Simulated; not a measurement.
# Quasiparticle gap of TiS3 (P2_1/m), part 2 of 2

Aim: the quasiparticle gap of TiS3 (P2_1/m), starting from LDA.

LDA, then G0W0 on it, plane waves, PAW. Known limits of the many-body steps: finite bands, screening cutoff and k mesh; no spin-orbit coupling in G0W0; large ε∞ on the G0W0 mesh.

So far. Step 2 (Bands along the symmetry lines): Over mesh and path the gap is 0.138 eV, from k = Γ to k = (0.000, 0.000, 0.500). The least direct gap found is 0.157 eV, at k = (0.000, 0.000, 0.500).

The database entry behind the starting cell differs from later determinations by our own check (axes up to 0.6 % short), so it need not match the best structure at ambient conditions.

In doubt: masses and optical values from hybrid runs of this build are listed as unsure (in some of the runs), which bears on the screening that GW takes from such a start.

**3. One-shot GW**

G0W0 replaces the xc potential by a self-energy built once from the orbitals of the start. Levels are corrected in the window of bands that the input names, at points of the mesh.

This step: G0W0 on LDA, plane waves, PAW.

Contents of input.yaml:

```yaml
crystal:
  lattice:
    - [4.9476, 0.0, 0.0]
    - [0.0, 3.3787, 0.0]
    - [-1.159538379, 0.0, 8.6707107643]
  atoms:
    - { symbol: Ti, position: [0.2852299356, 0.25, 0.1516357498] }
    - { symbol: Ti, position: [0.7147700644, 0.75, 0.8483642502] }
    - { symbol: S, position: [0.468430144, 0.25, 0.6801670233] }
    - { symbol: S, position: [0.531569856, 0.75, 0.3198329767] }
    - { symbol: S, position: [0.7620382853, 0.25, 0.0510614882] }
    - { symbol: S, position: [0.2379617147, 0.75, 0.9489385118] }
    - { symbol: S, position: [0.8812098742, 0.25, 0.6794842899] }
    - { symbol: S, position: [0.1187901258, 0.75, 0.3205157101] }
kpoints:
  mp_grid: { grid: [4, 6, 2] }
hamiltonian:
  xc: lda
scf:
  occupations: { method: fixed }
gw:
  n_empty_bands: 1073
  ecut_chi: 220.0
  qp_bands: [v2, c2]
  qp_kpoints: band_edges
  screening: { model: contour_deformation }
```

The run is started by

```bash
dft run input.yaml --threads 3 --pin off --max-ram 92160MiB --backend cuda --events-out ev --progress --plain --runs-dir out --devices 1 --max-vram 13GiB
```

Numbers of over 12 decimals in the logs are rounded to 6 here.

What it wrote:

```text
GPUs: using 1 of 1 available (devices: 1).
[...]
GPU FFT provider: cuFFT
GPU libraries: cuBLAS 13.8.2, cuFFT 12.4.0, cuSOLVER 12.3.4
Crystal: 8 atoms, lattice volume = 144.944 Å³
Basis set: ecut = 420 eV, 2841 PW (Γ)
Bands: 38, of which v1, the nominal top of the filled ones, is band 30 counted from 1 (29 counted from 0)
Symmetry: 4 space group operations
[...]
k-points: 24 of 48
[...]
GPU buffer pool allocated for 51840 grid points (all kernels)
[...]
SCF iter   1: F=—  HF=-10126.467800 eV  |F-HF|=—  |Δ(HF+E_count)|=         —  Δρ=9.88e-3  dr2=3.53e-1  ethr=1.77e-3  ⟨swp⟩=4.9  Hψ=3458  notcnv=0  defer=133
[...]
SCF iter   8: F=-10126.425935 eV  HF=-10126.425935 eV  |F-HF|=1.41e-8  |Δ(HF+E_count)|=   3.63e-9  Δρ=3.16e-6  dr2=2.08e-8  ethr=1.67e-10  ⟨swp⟩=7.5  Hψ=3026  notcnv=0
SCF 1 converged in 8 iterations: F = -10126.425935 eV  dr2 = 2.08e-8
[...]
NSCF: frozen V_eff on 24 k-points, pencils in batches of 32, up to order 152
the band table was solved once the SCF had ended and its energy, with any forces and stress, was formed, with the checks that follow a solve (3409 applications of the Hamiltonian). They found nothing against the state; the energy, forces and stress were not computed again (output.eigenvalues in the input reference)
[...]
NSCF: frozen V_eff on 24 k-points
G₀W₀ screening: q 1/24
[... further progress lines ...]
[...]
SCF converged after 8 iterations
Free energy (F): -10126.425935 eV
[...]
Internal energy: -10126.425935 eV  (E = F + TS)
E sigma→0 (E₀):  -10126.425935 eV
Fermi energy:    8.014225 eV
[...]
--- Band table (eV; the first three rows and the last of 24) ---
  k-point 0: bands = [... 26 lower, 7.2688, 7.4174, 7.9293, 8.0142, 8.3256, 8.5964, 10.1612, 10.2579, ... 4 higher]
  k-point 1: bands = [... 26 lower, 7.2759, 7.4087, 7.8537, 7.9957, 8.1488, 8.7928, 10.1492, 10.2364, ... 4 higher]
  k-point 2: bands = [... 26 lower, 6.8240, 6.8978, 7.0514, 7.5518, 8.9380, 9.1823, 10.1542, 10.2859, ... 4 higher]
  k-point 23: bands = [... 26 lower, 6.1517, 6.1517, 6.4667, 6.4667, 9.0433, 9.0433, 9.8829, 9.8829, ... 4 higher]
--- G₀W₀: contour deformation, 9 samples at zero and on the imaginary axis and 1 off it, 48 q-points, 1073 empty bands' worth ---
  eigenvalues of the whole cell's RPA ε∞ on this k-mesh (on a slab, of 1 + 4πα/V) = 7.3003, 11.5430, 26.4713; static W/v taken at q = 0 is 0.071572
  bands read: the sum over 1103 bands ends inside a degenerate multiplet in 6 slots, whose members it reads at an even weight; the widest, k=6: bands 1103 to 1104 (counted from 1) at 1/2 each
  gw.qp_kpoints: band_edges: 9 of 24 stored k-points solved, in 1 pass; an edge of the gap read off the rows below is read off those points alone
    valence top: of the k-points left out ik 10 came nearest to being solved in a further pass, in band 30 (counted from 1, as in the quasiparticle table): it holds the edge there only if its correction is more favourable than any solved in that band by at least 0.646 eV; those differ by 0.138 eV
    conduction bottom: of the k-points left out ik 19 came nearest to being solved in a further pass, in band 31 (counted from 1, as in the quasiparticle table): it holds the edge there only if its correction is more favourable than any solved in that band by at least 0.425 eV; those differ by 0.198 eV
  `?` marks the rows in doubt; gw_qp.tsv's column doubts and the gw_qp event give each row's grounds
    ik  band        ε_KS         Σx   Σc(E_QP)       V_xc       Z   E_QP_lin       E_QP  E_QP is
     0    29      7.9293   -18.7442     1.1701   -17.2770  0.7149     7.6286     7.6322  root
     0    30      8.0142   -18.4086     0.5170   -17.7561  0.7056     7.8764     7.8788  root
     0    31      8.3256   -11.4689    -5.9493   -18.0184  0.6949     8.9629     8.9258  root
     0    32      8.5964   -12.0441    -6.5767   -19.3099  0.6760     9.3404     9.2856  root ?
     1    29      7.8537   -18.6794     1.1387   -17.2676  0.7184     7.5760     7.5806  root
     1    30      7.9957   -18.2954     0.4949   -17.6624  0.7003     7.8609     7.8576  root
     1    31      8.1488   -11.3282    -6.0335   -18.0052  0.6950     8.8339     8.7924  root
     1    32      8.7928   -12.2463    -6.5454   -19.4449  0.6749     9.4972     9.4459  root
     2    29      7.0514   -18.3261     1.4793   -16.5227  0.7037     6.7187     6.7273  root
     2    30      7.5518   -18.3277     0.7518   -17.4270  0.7002     7.4057     7.4029  root
     2    31      8.9380   -12.0509    -6.7339   -19.4338  0.6724     9.6385     9.5870  root
     2    32      9.1823   -12.2641    -6.6440   -19.5334  0.6652     9.8491     9.8076  root
     3    29      7.0987   -18.3028     1.4483   -16.5298  0.6982     6.7683     6.7741  root
     3    30      7.5559   -18.3360     0.7434   -17.4439  0.7011     7.4110     7.4071  root
     3    31      8.7497   -11.7866    -6.6643   -19.1209  0.6773     9.4714     9.4198  root
     3    32      9.5363   -12.8583    -6.6120   -20.0139  0.6483    10.1065    10.0798  root
     8    29      7.5383   -18.3933     1.2730   -16.7773  0.7096     7.1886     7.1953  root
     8    30      7.9005   -18.7923     1.0136   -17.5189  0.7124     7.6386     7.6407  root
     8    31      8.4749   -11.5952    -6.2766   -18.5094  0.6883     9.1573     9.1126  root
     8    32      8.6602   -12.2073    -6.4480   -19.3214  0.6747     9.3740     9.3262  root
     9    29      7.4338   -18.7908     0.9808   -17.6010  0.6917     7.2267     7.2248  root
     9    30      7.8203   -18.7118     0.9882   -17.4839  0.7152     7.5774     7.5806  root
     9    31      8.4103   -11.8755    -6.0626   -18.5649  0.6866     9.0751     9.0371  root
     9    32      8.7899   -12.3020    -6.5168   -19.4726  0.6737     9.4906     9.4438  root
    16    29      7.6138   -18.6718     1.1566   -17.2282  0.7089     7.3238     7.3269  root
    16    30      7.6534   -18.7147     1.0648   -17.3855  0.7091     7.3868     7.3890  root
    16    31      8.5290   -11.6828    -5.8257   -18.0976  0.6890     9.1492     9.1181  root
    16    32      8.7028   -12.0464    -6.0686   -18.7101  0.6814     9.3321     9.2979  root
    17    29      7.5592   -18.5952     1.1583   -17.1561  0.7120     7.2742     7.2785  root
    17    30      7.5753   -18.6560     1.0691   -17.3327  0.7191     7.3146     7.3212  root
    17    31      8.4527   -11.4920    -5.6531   -17.7623  0.6952     9.1050     9.0698  root
    17    32      8.6167   -11.8909    -5.8917   -18.4038  0.6902     9.2783     9.2380  root
    22    29      6.5194   -18.4546     1.7169   -16.4640  0.6886     6.2418     6.2458  root
    22    30      6.5194   -18.4546     1.7169   -16.4640  0.6886     6.2418     6.2458  root
    22    31      9.0291   -10.8765    -4.6576   -16.0065  0.7114     9.5161     9.5016  root
    22    32      9.0291   -10.8765    -4.6576   -16.0065  0.7114     9.5161     9.5016  root
```

Run time: 2.6 min. Hardware: 1 × NVIDIA H100 80GB HBM3 (shared by 6 runs) with 3 threads of AMD EPYC 7R13 (Zen 3), shared host; peak memory 7.2 GiB; 5.2 min of CPU time.

Numbers from this step:

* bands summed: 1103
* RPA ε∞ on this mesh (eigenvalues): 7.300, 11.54, 26.47
* plane waves in the screening matrix: 1063
* q-points in the mesh: 48
* G0W0 gap over the corrected points: 0.9136 eV
* k of the valence top: 0, 0, 0
* k of the conduction bottom: 0, 0, -0.5
* starting gap on the mesh: 0.1346 eV
* Z at the valence top: 0.7056
* Z at the conduction bottom: 0.6950
* least direct G0W0 gap over the corrected points: 0.9348 eV

Over 9 of 24 irreducible mesh points the G0W0 gap is 0.914 eV, from k = Γ to k = (0.000, 0.000, -0.500). The LDA gap of this run on the mesh is 0.135 eV. The two states that bound the G0W0 gap lie that far apart at the start, so the correction of the gap is 0.914 − 0.135 = +0.779 eV. The start of this run differs from the step before in mesh (6×8×4 and 4×6×2) and occupations. The program marks 1 of the 36 corrected levels as in doubt (Σc rises), neither edge state among them.

Labels follow the order of the start: v1 is the top filled band, c1 the lowest empty one; levels that stay degenerate share a row, the window can cut a multiplet, doubted levels are not marked in this list, bands outside the window were not corrected, and the list may be a part of the corrected levels. The levels before and after the correction (eV, zero at the valence-band top of each column):

```tsv
	conduction bottom	valence top
Kohn-Sham	0.13	0.00
G0W0	0.91	0.00
```

```tsv
	level	occupation	energy (eV)
Kohn-Sham	Γ v2	2	-0.085
Kohn-Sham	Γ v1	2	0.000
Kohn-Sham	Γ c1	0	0.311
Kohn-Sham	Γ c2	0	0.582
Kohn-Sham	(0 0 -0.5) v2	2	-0.160
Kohn-Sham	(0 0 -0.5) v1	2	-0.018
Kohn-Sham	(0 0 -0.5) c1	0	0.135
Kohn-Sham	(0 0 -0.5) c2	0	0.779
G0W0	Γ v2	2	-0.247
G0W0	Γ v1	2	0.000
G0W0	Γ c1	0	1.047
G0W0	Γ c2	0	1.407
G0W0	(0 0 -0.5) v2	2	-0.298
G0W0	(0 0 -0.5) v1	2	-0.021
G0W0	(0 0 -0.5) c1	0	0.914
G0W0	(0 0 -0.5) c2	0	1.567
```

The parts of the quasiparticle energy for the two states that bound the G0W0 gap, in eV on the run's own scale (QP = start + Σx + Σc − Vxc, with Σc at the quasiparticle energy):

```tsv
edge	k	band	start	Σx	Σc	Vxc	Z	QP
valence top	Γ	30	8.014	−18.409	0.517	−17.756	0.706	7.879
conduction bottom	(0.000, 0.000, -0.500)	31	8.149	−11.328	−6.034	−18.005	0.695	8.792
```

**4. The runs together**

Each gap is the least one over the points named; times are wall times on shared hosts, not benchmarks. A G0W0 time includes the run's own self-consistent start. Rows marked * are further runs, not shown as steps, whose inputs differ from the G0W0 step on the same start in the columns given; solver thresholds can differ too. Rows marked ? have an edge level that the program doubts. Symmetry makes (0.000, 0.000, 0.500) and (0.000, 0.000, -0.500) one point.

```tsv
level	mesh	files, cutoff	bands summed, screening	points	gap (eV)	valence top	conduction bottom	least direct gap (eV)	time
LDA	6×8×4	soft_2 PAW, 420 eV	-	mesh and path	0.138	Γ	(0.000, 0.000, 0.500)	0.157	7.6 s
G0W0@LDA*	4×6×2	soft_2 PAW, 420 eV	206, 66 eV	11 of 24 irreducible mesh points	0.902	Γ	(0.000, 0.000, -0.500)	0.923	26 s
G0W0@LDA*?	4×6×2	soft_2 PAW, 420 eV	529, 132 eV	9 of 24 irreducible mesh points	0.853	Γ	(0.000, 0.000, -0.500)	0.871	39 s
G0W0@LDA	4×6×2	soft_2 PAW, 420 eV	1103, 220 eV	9 of 24 irreducible mesh points	0.914	Γ	(0.000, 0.000, -0.500)	0.935	2.6 min
G0W0@LDA*?	4×4×2	soft_2 PAW, 420 eV	529, 132 eV	6 of 18 irreducible mesh points	0.776	Γ	(0.000, 0.000, -0.500)	0.793	41 s
G0W0@LDA*	4×6×2	soft_2 PAW, 420 eV	1103, 220 eV, plasmon pole	9 of 24 irreducible mesh points	0.969	Γ	(0.000, 0.000, -0.500)	0.988	2.4 min
```

**5. What came out**

| Item | Value |
| --- | --- |
| LDA gap over mesh and path | 0.138 eV, from k = Γ to k = (0.000, 0.000, 0.500) |
| G0W0@LDA gap over 9 of 24 irreducible mesh points | 0.914 eV, from k = Γ to k = (0.000, 0.000, -0.500) |
| GW settings | 4×6×2 mesh, 1073 empty bands, screening to 220 eV |
| known limits | finite bands, screening cutoff and k mesh; no spin-orbit coupling in G0W0; large ε∞ on the G0W0 mesh |

In words: Over 9 of 24 irreducible mesh points the G0W0 gap is 0.914 eV, from k = Γ to k = (0.000, 0.000, -0.500). The LDA gap of this run on the mesh is 0.135 eV. The two states that bound the G0W0 gap lie that far apart at the start, so the correction of the gap is 0.914 − 0.135 = +0.779 eV. The valence state moves by 7.879 − 8.014 = −0.135 eV and the conduction state by 8.792 − 8.149 = +0.643 eV, on the run's own scale; with 206 bands the edge states move by +0.441 and +1.208 eV, so the split between the edges depends on the bands and cutoff. Both edges that LDA shows over mesh and path lie at k points where levels were corrected. Levels at other points were not corrected, so a lower G0W0 gap elsewhere in the zone is not ruled out. From 206 bands and 66 eV to 1103 bands and 220 eV the gap moves by 0.914 − 0.902 = +0.012 eV (rung by rung 0.902, 0.853, 0.914 eV); bands and screening cutoff rise together, so their parts are not told apart. An edge row is in doubt in the run with 529 bands, so no limit is drawn and it is not known. With the 4×4×2 mesh in place of the 4×6×2 mesh and all else as in the G0W0@LDA row with 529 bands, the gap differs by 0.776 − 0.853 = −0.077 eV, and that of the start by 0.127 − 0.135 = −0.008 eV. The program doubts an edge level of G0W0@LDA with 529 bands (4×4×2, soft_2 PAW). The program doubts an edge level of G0W0@LDA with 529 bands (4×6×2, soft_2 PAW). With the plasmon pole model in place of the contour deformation model and all else as in the G0W0@LDA row with 1103 bands, the gap differs by 0.969 − 0.914 = +0.055 eV. G0W0 on other starts in this series, not shown as steps and not all at these settings: 1.284 eV on HSE06 (4×6×2, soft_2 PAW, 1103 bands, 220 eV) and 1.473 eV on PBE0 (4×6×2, soft_2 PAW, 1103 bands, 220 eV). For the G0W0 step: the program marks 1 of the 36 corrected levels as in doubt (Σc rises), neither edge state among them. The G0W0 runs are scalar-relativistic. The largest eigenvalue of the RPA ε∞ is large: 26 in G0W0@LDA (4×6×2, 1103 bands), 27 in G0W0@LDA (4×6×2, 206 bands), 27 in G0W0@LDA (4×6×2, 529 bands), 37 in G0W0@LDA (4×4×2, 529 bands) and 26 in G0W0@LDA (4×6×2, 1103 bands). A perturbation-theory run of this series on LDA, not shown as a step (4×6×4 (response on 1440 points) mesh, soft_2 PAW), gives 7.5, 12.0 and 17.1 (stated error 2.5), so a mesh with so large a value overstates the long-range screening, which bears on the G0W0 gap by an amount not known here. G0W0@LDA runs of this series with other atomic data on the same mesh, not shown as steps, give 0.913 eV (hard PAW, 740 eV, 1621 bands, screening to 286 eV); where bands and cutoffs differ too, the part of the files is not isolated.

[Paths, hosts, dates, memory and timing lines, banners, echoed tables and standing remarks are left out of the program output.]

[Logs are printed without paths, hosts, clocks, repeated set-up lines and the standing remarks that a program may print on its own settings, such as how far it seeks lower states.]

[Runs of the session that timed out or met a known fault of the program may be left out.]

[Cells called generated may have been cut or substituted from an entry of the Crystallography Open Database or the Materials Project.]

[Hosts, paths, dates, database ids (printed as entryN), source tags and the programs' standing remarks are cut or masked in the printed files.]

[Where an RPA ε∞ is given, it is that of the G0W0 mesh and is not shown converged in it. Names of k-points follow the symmetry that the program found, which can be lower than the space group named. Band edges on a path are those of the sampled points; other points can move an edge, and change direct to indirect where valleys lie close.]

[Hybrid gaps are those of their k-mesh and are not shown converged in it.]
